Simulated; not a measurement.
# FeO (Wuestite): parallel and opposed starts, part 2 of 2

Wanted: the moments of FeO (Wuestite) and the energy of each order that was tried.

Plane-wave spin-polarised DFT; first run at PBE with U = 4.5 eV on Fe d; each input names its own settings.

So far. Step 2 (Start 1: ferro +): The run ends ferromagnetic, with moments up to 3.49 μB.

The database entry behind the starting cell differs from later determinations by our own check (inexact against later determinations), so it need not match the best structure at ambient conditions.

## 3. Run 2 (antiferro q=(0,1/2,1/2) +−)

Level of this step: PBE with U = 4.5 eV on Fe d; plane-wave spin-polarised DFT, collinear, default PAW files, self-consistent single point.

Wavevectors q are in fractions of the reciprocal vectors of the first cell as typed.

Opposed moments come next; the k mesh has the same density, so that energies compare.

To compare like with like, the orbital state of the lowest run so far is carried over.

This order needs a doubled cell of 4 atoms.

input.yaml reads:

```yaml
crystal:
  lattice:
    - [0.0, 2.1554, 2.1554]
    - [4.3108, 0.0, 4.3108]
    - [4.3108, 2.1554, 2.1554]
  atoms:
    - { symbol: Fe, position: [0.0, 0.0, 0.0], spin: 4.0 }
    - { symbol: Fe, position: [0.0, 0.5, 0.0], spin: -4.0 }
    - { symbol: O, position: [0.5, 0.0, 0.5] }
    - { symbol: O, position: [0.5, 0.5, 0.5] }
magnetization:
  spin_polarized: true
kpoints:
  mp_grid: { grid: [12, 6, 12] }
hamiltonian:
  xc: pbe
  hubbard:
    occupation_matrices:
      a0_more:
        matrix:
          - [0.9959, 0.0, 0.0, 0.0, 0.0001]
          - [0.0, 0.9979, -0.0001, 0.0001, 0.0001]
          - [0.0, -0.0001, 0.9979, -0.0001, 0.0001]
          - [0.0, 0.0001, -0.0001, 0.9959, 0.0]
          - [0.0001, 0.0001, 0.0001, 0.0, 0.9979]
      a0_less:
        matrix:
          - [0.1053, 0.0028, 0.0028, 0.0, 0.0056]
          - [0.0028, 0.353, 0.3098, 0.0049, -0.3098]
          - [0.0028, 0.3098, 0.353, -0.0049, -0.3098]
          - [0.0, 0.0049, -0.0049, 0.1053, 0.0]
          - [0.0056, -0.3098, -0.3098, 0.0, 0.353]
    sites:
      - { site: 0, l: d, u_eff: 4.5, starting_ns: [{ spin: up, occupation_matrix: a0_more }, { spin: down, occupation_matrix: a0_less }] }
      - { site: 1, l: d, u_eff: 4.5, starting_ns: [{ spin: up, occupation_matrix: a0_less }, { spin: down, occupation_matrix: a0_more }] }
scf:
  occupations: { method: fermi_dirac, width: 0.02 }
  lower_state_search: "off"
checkpoint:
  write: ground.run
  compress: false
  write_wavefunctions: false
  write_every: 100000
```

The run is started by

```sh
$ dft run input.yaml --threads 2 --pin off --max-ram 5120MiB --backend cpu --events-out ev --progress --plain --runs-dir out
```

Numbers of over 12 decimals in the logs are rounded to 6 here.

What it wrote:

```text
Warning: crystal.symmetry: narrowed to the stabiliser of the occupation matrices — unitary ops 16 → 2, anti-unitary 16 → 2; lowered by the specified shells (site 0, l: d), (site 1, l: d); largest admitted image defect 4.4e-16, smallest excluded 8.7e-5 — at a rounding scale rather than a splitting's, so precision (not physics) most likely lowered the group: (i) a fixed point transcribed at too few decimals — re-emit the block at full precision (to 7 decimals or more, rounded to nearest) from a symmetrised source (a converged report's `n_mat` / `n_mat_spinor`) (of a frozen-density pass: in the run whose state it reads); [rest of the remark cut]
basis.fft_grid_basis auto: the FFT boxes are laid along the combinations [[1, 0, 0], [0, 1, -1], [-1, 0, 1]] of the cell's own vectors, 3.048, 3.048 and 4.311 Å long. The dense box has 24×24×30 points. Along the cell's own vectors, as sized, it would have 24×45×36, 2.25 times as many. basis.fft_grid_basis: typed keeps the cell's own vectors: state it where this run's energies or levels are differenced outside the engine with another run's, or held beside a run that keeps those vectors.
[...]
Crystal: 4 atoms, lattice volume = 40.054 Å³
Basis set: ecut = 420 eV, 775 PW (Γ), FFT grids on a1, a2−a3, −a1+a3
Bands: 32, of which v1, the nominal top of the filled ones, is band 22 counted from 1 (21 counted from 0)
Symmetry: 2 space group operations
k-points: 436 of 864
[...]
Starting moments: Σ|m| = 8 μB on 2 of 4 sites
[...]
SCF iter   1: F=—  HF=-10092.549265 eV  |F-HF|=—  |Δ(HF+E_count)|=         —  Δρ=1.02e-1 (↑1.02e-1 ↓1.02e-1)  dr2=8.12e0  dr2_m=8.54e-1  M=0.000 μB ∫|m|=7.427 μB  β_m=1.00  ethr=3.10e-3  ⟨swp⟩=4.9  Hψ=50283  notcnv=0  defer=1
[...]
SCF iter  40: F=—  HF=-10091.744082 eV  |F-HF|=—  |Δ(HF+E_count)|=   7.63e-6  Δρ=2.13e-4 (↑2.13e-4 ↓2.13e-4)  dr2=9.66e-6  dr2_m=8.11e-6  M=0.000 μB ∫|m|=7.657 μB  ethr=5.22e-9  ⟨swp⟩=1.0  Hψ=47990  notcnv=0
[...]
iteration 40: the SCF's residuals had fallen too slowly under its mixing. It goes on by minimising its free energy, and can end on another state than longer mixing would; under `scf.algorithm: density_mixing` no SCF does so, but by `scf.convergence.dm_fallback`
SCF iter  41: F=—  HF=-10091.744116 eV  |F-HF|=—  |Δ(HF+E_count)|=   3.33e-5  Δρ=1.90e-5 (↑1.90e-5 ↓1.90e-5)  dr2=2.08e-7  dr2_m=2.87e-8  M=0.000 μB ∫|m|=7.657 μB  ethr=5.22e-9  ⟨swp⟩=4.6  Hψ=73151  notcnv=0
[...]
SCF iter  43: F=-10091.744117 eV  HF=-10091.744117 eV  |F-HF|=9.28e-9  |Δ(HF+E_count)|=  2.36e-11  Δρ=5.99e-6 (↑5.99e-6 ↓5.99e-6)  dr2=1.85e-8  dr2_m=3.37e-9  M=0.000 μB ∫|m|=7.658 μB  ethr=4.20e-11  ⟨swp⟩=1.4  Hψ=48167  notcnv=0
SCF 1 converged in 43 iterations: F = -10091.744117 eV  dr2 = 1.85e-8
[...]
SCF converged after 43 iterations
Stability not told: the lowest value that the SCF's own minimisation read on its close, -9.0e-3 (residual 2.5e-3), is negative, and the SCF did not go on along it: a lower state can lie there
Magnetization: 0.0000 μB (22.0000 up, 22.0000 down)
Absolute magnetization: 7.6577 μB (∫|ρ↑−ρ↓|, with the PAW one-centre terms)
[...]
Per-site moments (μB) at R_I (Å): [(3.467075, 0.889103), (-3.467075, 0.889103), (-0.048223, 0.889103), (0.048223, 0.889103)]
Free energy (F): -10091.744117 eV
[...]
Internal energy: -10091.744117 eV  (E = F + TS)
E sigma→0 (E₀):  -10091.744117 eV
Fermi energy:    14.442759 eV
[...]
--- Specified on-site occupations, and those of the state reported ---
  electrons in the specified blocks: 12.5102 specified, 12.5113 found
  site 1 (l=d) ↑: largest change of an orbital's occupation 0.3258; electrons 1.2696 specified, 1.2743 found; spectral distance 0.0171
  site 0 (l=d) ↓: largest change of an orbital's occupation 0.3258; electrons 1.2696 specified, 1.2743 found; spectral distance 0.0171
[...]
--- Band table (eV; the first three rows and the last of 872) ---
  k-point 0 ↑: bands = [... 18 lower, 11.2574, 11.3031, 11.3577, 11.3613, 15.0974, 16.3526, 16.6066, 16.9817, ... 6 higher]
  k-point 1 ↑: bands = [... 18 lower, 10.8112, 11.2942, 11.4599, 11.6603, 15.6050, 16.3967, 16.6580, 17.0796, ... 6 higher]
  k-point 2 ↑: bands = [... 18 lower, 10.6838, 11.6075, 11.8076, 12.0896, 16.4759, 16.5669, 16.9041, 17.3509, ... 6 higher]
  k-point 435 ↓: bands = [... 18 lower, 10.7360, 11.5479, 13.0080, 13.6614, 16.8015, 16.8774, 17.1995, 19.2726, ... 6 higher]
Occupation matrices written to <dir>
```

It took 3.3 min on 2 threads of Arm Neoverse N1, shared host; peak memory 1.8 GiB; 6.6 min of CPU time.

Site moment by atom:

```tsv
atom	site moment (μB)
Fe1	3.47
Fe2	-3.47
O3	-0.05
O4	0.05
```

The run ends antiferromagnetic, with moments up to 3.47 μB, 2.29 meV an atom above the first run in free energy.

## 4. Order 3, typed as antiferro q=(0,0,1/2) +−

To compare like with like, the orbital state of the lowest run so far is carried over.

This order needs a doubled cell of 4 atoms.

This run holds the same structure in another cell (b 6.096 → 3.048 Å, c 5.280 → 6.096 Å, α 30.0 → 60.0°, β 54.7 → 60.0°).

input.yaml: that of step 3 with these lines changed.

```diff
@@ -3,9 +3,9 @@
     - [0.0, 2.1554, 2.1554]
-    - [4.3108, 0.0, 4.3108]
-    - [4.3108, 2.1554, 2.1554]
+    - [2.1554, 0.0, 2.1554]
+    - [4.3108, 4.3108, 0.0]
   atoms:
     - { symbol: Fe, position: [0.0, 0.0, 0.0], spin: 4.0 }
-    - { symbol: Fe, position: [0.0, 0.5, 0.0], spin: -4.0 }
-    - { symbol: O, position: [0.5, 0.0, 0.5] }
-    - { symbol: O, position: [0.5, 0.5, 0.5] }
+    - { symbol: Fe, position: [0.0, 0.0, 0.5], spin: -4.0 }
+    - { symbol: O, position: [0.5, 0.5, 0.25] }
+    - { symbol: O, position: [0.5, 0.5, 0.75] }
 magnetization:
@@ -13,3 +13,3 @@
 kpoints:
-  mp_grid: { grid: [12, 6, 12] }
+  mp_grid: { grid: [12, 12, 6] }
 hamiltonian:
```

What it wrote:

```text
Warning: crystal.symmetry: narrowed to the stabiliser of the occupation matrices — unitary ops 12 → 4, anti-unitary 12 → 4; lowered by the specified shells (site 0, l: d), (site 1, l: d); largest admitted image defect 2.2e-15, smallest excluded 6.2e-1 — at a splitting's scale: the group the occupation matrices' own texture admits
Fe: projections on atomic orbitals take those of the free atom [Ne] 3s2 3p6 3d6 4s2, of charge +0.00 (hamiltonian.pseudopotentials.projection_atoms); the dataset's partial waves leave at most 1.1e-6 of an orbital's norm unspanned inside its sphere
[...]
iteration 61: the SCF's residuals had fallen too slowly under its mixing. It goes on by minimising its free energy, and can end on another state than longer mixing would; under `scf.algorithm: density_mixing` no SCF does so, but by `scf.convergence.dm_fallback`
SCF iter  62: F=—  HF=-10091.852331 eV  |F-HF|=—  |Δ(HF+E_count)|=   5.39e-5  Δρ=6.87e-5 (↑6.87e-5 ↓6.86e-5)  dr2=1.83e-6  dr2_m=6.10e-7  M=0.000 μB ∫|m|=7.507 μB  ethr=2.00e-10  ⟨swp⟩=4.8  Hψ=108408  notcnv=0
SCF iter  63: F=—  HF=-10091.863564 eV  |F-HF|=—  |Δ(HF+E_count)|=   1.12e-2  Δρ=6.72e-4 (↑6.61e-4 ↓6.72e-4)  dr2=1.72e-4  dr2_m=5.29e-5  M=0.000 μB ∫|m|=7.488 μB  ethr=2.00e-10  ⟨swp⟩=5.6  Hψ=100586  notcnv=0
```

The job ended after 6.2 min (2 threads; peak memory 1.8 GiB).

Residual by cycle:

cycle, log10 residual and a bar from the least value:
```
        1        1.0 ##############################
        7       -3.5 ############
       12       -5.2 #####
       18       -6.5 
       24       -5.7 ###
       29       -5.4 ####
       35       -5.5 ####
       40       -5.4 ####
       46       -6.3 #
       52       -5.8 ###
       57       -5.8 ###
       63       -3.8 ###########
```

The run was cut off at its time limit.

After 63 cycles the residual stands at 1.7e-4.

## 5. The states side by side

Lowest of the starts tried; no proof of the ground state. Ranking, by row:

```tsv
typed order	final state	order kept	energy over the lowest (meV an atom)	energy (meV a magnetic atom)	largest moment (μB)	net moment (μB a cell)	atoms
ferro +	ferromagnetic	yes	0	0	3.489	4	2
antiferro q=(0,1/2,1/2) +-	antiferromagnetic	yes	2.292	4.584	3.467	0	4
```

## 6. What came out

```
lowest of the finished runs       : ferromagnetic (typed ferro +)
largest site moment in that state : 3.49 μB
net moment a cell in that state   : 4 μB
next state                        : antiferromagnetic, 4.58 meV a magnetic atom higher
```

**Reading.** Of the runs that finished, the ferromagnetic state from the start «ferro +» lies lowest, with moments up to 3.49 μB, 4.6 meV a magnetic atom below the next, an antiferromagnetic state. The moments on Fe change by no more than 1 % between the orders, so they keep their size. Not in the ranking, since the run did not finish: «antiferro q=(0,0,1/2) +−». When it was cut, «antiferro q=(0,0,1/2) +−» had a Harris–Foulkes energy 28 meV an atom below the lowest ranked state, so the ranking may miss the ground state.

Caveats: Only the starts of this study were tried; further patterns, canted and longer-period orders are not in the ranking. The cell is a database entry; whether it is the phase that this substance takes at low temperature was not checked, so the results belong to this structure alone.

[Logs and program files are shortened in this print: banners, set-up blocks, solver, clock and traceback lines can be left out without a mark of their own.]

[Logs are printed without paths, hosts, clocks, repeated set-up lines and the standing remarks that a program may print on its own settings, such as how far it seeks lower states.]

[Hosts, paths, dates, database ids (printed as entryN), source tags and the programs' standing remarks are cut or masked in the printed files.]

[Where a cell is said to come from a database of computed structures, the database is the Materials Project.]
